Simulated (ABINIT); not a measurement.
**FeAs2 (Lollingite): G0W0 with ABINIT, start to end**

Aim: the G0W0 gap of FeAs2 (Lollingite) on LDA, step by step.

Calculated with ABINIT 10.8.3; LDA and many-body steps on it, plane waves.

**Experimental background.**

- Gap 200 meV: transport activation gap from resistivity above 200 K; electrical resistivity, thermal activation fit; bulk crystal (single crystal grown by chemical vapor transport) (“Highly Dispersive Electron Relaxation and Colossal Thermoelectricity in the Correlated Semiconductor FeSb2”, 2013, arxiv:1309.3048).

Most raw output is cut from this account.

## Step 1: The structure

It takes space group Pnnm (No. 58, orthorhombic). The conventional cell has a = 5.301 Å, b = 5.986 Å, c = 2.882 Å, α = 90.00°, β = 90.00°, γ = 90.00°. Nearest to Fe lie 6 As at 2.36 to 2.39 Å. As has 3 Fe at 2.36 to 2.39 Å and 1 As at 2.49 Å nearest. Farther neighbours are not listed.

As a file:

```cif
data_structure
_symmetry_space_group_name_H-M 'Pnnm'
_symmetry_Int_Tables_number 58
_cell_length_a 5.3012
_cell_length_b 5.9858
_cell_length_c 2.8822
_cell_angle_alpha 90.000
_cell_angle_beta 90.000
_cell_angle_gamma 90.000
_cell_volume 91.46
loop_
_atom_site_label
_atom_site_type_symbol
_atom_site_symmetry_multiplicity
_atom_site_Wyckoff_symbol
_atom_site_fract_x
_atom_site_fract_y
_atom_site_fract_z
_atom_site_occupancy
Fe1 Fe 2 a 0.00000 0.00000 0.00000 1
As1 As 4 g 0.17630 0.36240 0.00000 1
```

The cell and positions come from the Crystallography Open Database and are kept as given unless a step says otherwise.

## Step 2: Ground state

This step: ABINIT 10.8.3; DFT, LDA, plane waves, norm-conserving pseudopotentials.

The ground-state density comes first.

run.abi

```
acell 3*1.0 Angstrom
rprim 
  5.301200000000 0.000000000000 0.000000000000
  0.000000000000 5.985800000000 0.000000000000
  0.000000000000 0.000000000000 2.882200000000
ntypat 2
znucl 26 33
natom 6
typat 1 1 2 2 2 2
xred 
  0.000000000000 0.000000000000 -0.000000000000
  0.500000000000 0.500000000000 0.500000000000
  0.176300000000 0.362400000000 -0.000000000000
  0.823700000000 0.637600000000 -0.000000000000
  0.676300000000 0.137600000000 0.500000000000
  0.323700000000 0.862400000000 0.500000000000
pp_dirpath "pseudos"
pseudos "Fe.upf, As.upf"
ecut 65
ngkpt 4 4 6
nshiftk 1
shiftk 0 0 0
kptopt 1
chksymbreak 0
nband 69
occopt 1
tolvrs 1e-08
nstep 60
prtwf 0
optforces 0
optstress 0
indata_prefix "in"
outdata_prefix "out"
tmpdata_prefix "tmp"
```

Started as:

```sh
$ OMP_NUM_THREADS=1 mpirun -n 4 abinit run.abi > log
```

Elapsed: 21 min, on 4 MPI ranks of Arm Neoverse V1, shared host; peak memory 1.1 GiB; 83 min of CPU time.

Numbers from this step:

```
total energy               : -40433.0344 eV
gap                        : 0.2389 eV
k of the valence top       : 0, 0.5, 0.1667
k of the conduction bottom : 0, 0, 0.3333
least direct gap           : 0.4503 eV
```

The gap is indirect, with the least direct gap 0.21 eV higher.

## Step 3: Empty states on the mesh, 2×2×4 mesh, 134 bands

The sums over transitions need many empty states on a uniform mesh; this step solves for them.

run.abi, as its differences from that of step 2:

```diff
@@ -19,3 +19,3 @@
 ecut 65
-ngkpt 4 4 6
+ngkpt 2 2 4
 nshiftk 1
@@ -24,9 +24,10 @@
 chksymbreak 0
-nband 69
-occopt 1
-tolvrs 1e-08
+iscf -2
+irdden 1
+istwfk *1
+nband 134
+nbdbuf 12
+tolwfr 1e-09
 nstep 60
-prtwf 0
-optforces 0
-optstress 0
+prtvol 0
 indata_prefix "in"
```

Run time: 3.7 min. Hardware: 4 MPI ranks; peak memory 0.83 GiB; 15 min of CPU time.

Numbers from this step:

```yaml
gap: 0.2727 eV
k_of_the_valence_top: 0, 0.5, 0.25
k_of_the_conduction_bottom: 0, 0, 0.25
least_direct_gap: 0.5777 eV
k_points_computed: 12
lowest_point_of_the_top_converged_band_above_the_valence_top: 32.81 eV
```

On this mesh the gap is 0.273 eV. The earlier step found 0.239 eV, so this mesh misses an edge.

## Step 4: Screening, 2×2×4 mesh, 122 bands, screening to 106.1 eV

The RPA dielectric matrix is built and inverted for each q.

This step: RPA screening on LDA, plane waves, norm-conserving pseudopotentials.

run.abi, as its differences from that of step 3:

```diff
@@ -24,10 +24,11 @@
 chksymbreak 0
-iscf -2
-irdden 1
 istwfk *1
-nband 134
-nbdbuf 12
-tolwfr 1e-09
-nstep 60
-prtvol 0
+occopt 1
+irdwfk 1
+optdriver 3
+nband 122
+ecuteps 3.9
+inclvkb 2
+awtr 1
+symchi 1
 indata_prefix "in"
```

It took 5.5 min on 4 MPI ranks; peak memory 6.6 GiB.

This step gave:

```yaml
eps_infinity_with_local_fields_on_this_mesh_along_the_program_s_q_direction: 26.98
the_same_without_local_fields: 27.87
plasma_frequency: 43.24 eV
plane_waves_in_the_screening_matrix: 227
```

Local fields lower ε∞ by 3 %. On a Γ-centred mesh this coarse the value itself is usually too large, while a short band sum pulls it down.

## Step 5: Self-energy, 2×2×4 mesh, 122 bands, screening to 106.1 eV

The self-energy is evaluated for the states that the input lists, and the levels follow from it, in one-shot runs by the linearised quasiparticle equation.

This step: G0W0 on LDA, plane waves, norm-conserving pseudopotentials.

run.abi, as its differences from that of step 4:

```diff
@@ -27,8 +27,21 @@
 irdwfk 1
-optdriver 3
+optdriver 4
 nband 122
+gwcalctyp 0
+ecutsigx 65
+symsigma 1
+nkptgw 4
+kptgw 
+  0.0000000000 0.5000000000 0.2500000000
+  0.0000000000 0.0000000000 0.2500000000
+  0.5000000000 0.5000000000 0.5000000000
+  0.0000000000 0.0000000000 0.0000000000
+bdgw 
+  61 64
+  61 64
+  61 64
+  61 64
 ecuteps 3.9
-inclvkb 2
-awtr 1
-symchi 1
+irdscr 1
+ppmodel 1
 indata_prefix "in"
```

The job ended after 47 s (4 MPI ranks; peak memory 6.2 GiB).

This step gave:

- G0W0 gap on the mesh: 0.3960 eV
- starting gap on the mesh: 0.2727 eV
- k of the valence top: 0, 0, 0
- k of the conduction bottom: 0, 0, 0.25
- Z at the valence top: 0.7
- Z at the conduction bottom: 0.721
- least direct G0W0 gap on the computed points: 0.7280 eV

The gap on the mesh goes from 0.27 eV to 0.40 eV, a correction of +0.12 eV. The start differs from the 0.24 eV found before because the two sample other k points.

Limits: finite bands, cutoff and mesh; no spin polarisation; d states lean on the start; no spin-orbit coupling; coarse k mesh. v1 is the top filled band, c1 the lowest empty one. The levels before and after the correction (eV, zero at the valence-band top of each column):

|  | conduction bottom | valence top |
| --- | --- | --- |
| Kohn-Sham | 0.27 | 0.00 |
| G0W0 | 0.40 | 0.00 |

|  | level | energy (eV) |
| --- | --- | --- |
| Kohn-Sham | (0 0 0.25) v2 | -0.562 |
| Kohn-Sham | (0 0 0.25) v1 | -0.399 |
| Kohn-Sham | (0 0 0.25) c1 | 0.273 |
| Kohn-Sham | (0 0 0.25) c2 | 1.027 |
| Kohn-Sham | Γ v2 | -0.111 |
| Kohn-Sham | Γ v1 | -0.031 |
| Kohn-Sham | Γ c1 | 1.614 |
| Kohn-Sham | Γ c2 | 2.490 |
| G0W0 | (0 0 0.25) v2 | -0.600 |
| G0W0 | (0 0 0.25) v1 | -0.332 |
| G0W0 | (0 0 0.25) c1 | 0.396 |
| G0W0 | (0 0 0.25) c2 | 1.023 |
| G0W0 | Γ v2 | -0.089 |
| G0W0 | Γ v1 | 0.000 |
| G0W0 | Γ c1 | 1.847 |
| G0W0 | Γ c2 | 2.450 |

## Step 6: Where the time went

Times are wall times on 4 MPI ranks of Arm Neoverse V1, shared host, good to a factor of about two.

| step | time | share | memory (GiB) |
| --- | --- | --- | --- |
| ground state | 21 min | 67 % | 1.1 |
| empty states on the mesh | 3.7 min | 12 % | 0.83 |
| screening | 5.5 min | 18 % | 6.6 |
| self-energy | 47 s | 3 % | 6.2 |

## Step 7: What came out

| Quantity | Value |
| --- | --- |
| LDA gap | 0.24 eV, indirect |
| G0W0 gap on the mesh | 0.40 eV |
| G0W0 gap over the zone (rigid shift) | 0.36 eV |
| GW settings | 2×2×4 mesh, 122 bands, screening to 106.1 eV, Godby-Needs plasmon pole |
| known limits | not at the basis limit; mesh may overstate the screening; no spin polarisation; d states lean on the start; no spin-orbit coupling; coarse k mesh |

**Reading.** G0W0 moves the gap on the mesh from 0.27 eV to 0.40 eV (+0.12 eV), with Z of 0.70 and 0.72 at the edges. The mesh misses the band edges by 0.03 eV in all; a rigid shift gives 0.36 eV for the zone. Local fields lower the RPA ε∞ on this mesh from 27.87 to 26.98; a Γ-centred mesh this coarse tends to raise both, most where the direct gap is narrow, while a short band sum lowers them. The dearest step here is «ground state». Against experiment, by G0W0@LDA: the gap of 0.36 eV lies +0.16 eV from the measured 200 meV (transport, 2013). The calculation has static nuclei and no excitons; a measured gap holds zero-point and thermal motion, which mostly lowers it. Bands and cutoff are finite, so the gap is not at the basis limit. The miss can reach some tenths of an eV and take either sign; the mesh is an error of its own. The 2×2×4 mesh is coarse for this cell, which bears on the long-range parts of exchange and screening. The RPA ε∞ on this mesh reaches over 25; with a narrow direct gap a coarse mesh can overstate it, and the correction is then too small. The runs have no spin polarisation. For a closed low-spin shell that is the natural state; where a d or f shell is open it is a constraint, and the gap is then not the crystal's own. With d states at the gap, one-shot GW leans hard on its start. The many-body steps are scalar-relativistic: spin-orbit coupling is not in them.

[Paths, hosts, dates, memory and timing lines, banners, echoed tables and standing remarks are left out of the program output.]

[Logs are printed without paths, hosts, clocks, repeated set-up lines and the standing remarks that a program may print on its own settings, such as how far it seeks lower states.]

[Runs of the session that timed out or met a known fault of the program may be left out.]

[Hosts, paths, dates, database ids (printed as entryN), source tags and the programs' standing remarks are cut or masked in the printed files.]

[G0W0 gaps are taken among the corrected bands and points alone; a level outside them can change the order at an edge.]

[Where the unnamed code stands beside ABINIT at settings called matched, ABINIT's density can come from a denser mesh and the files from another edition; pairs whose starting gaps differed by over 0.03 eV were left out, so agreement reads better than it is.]
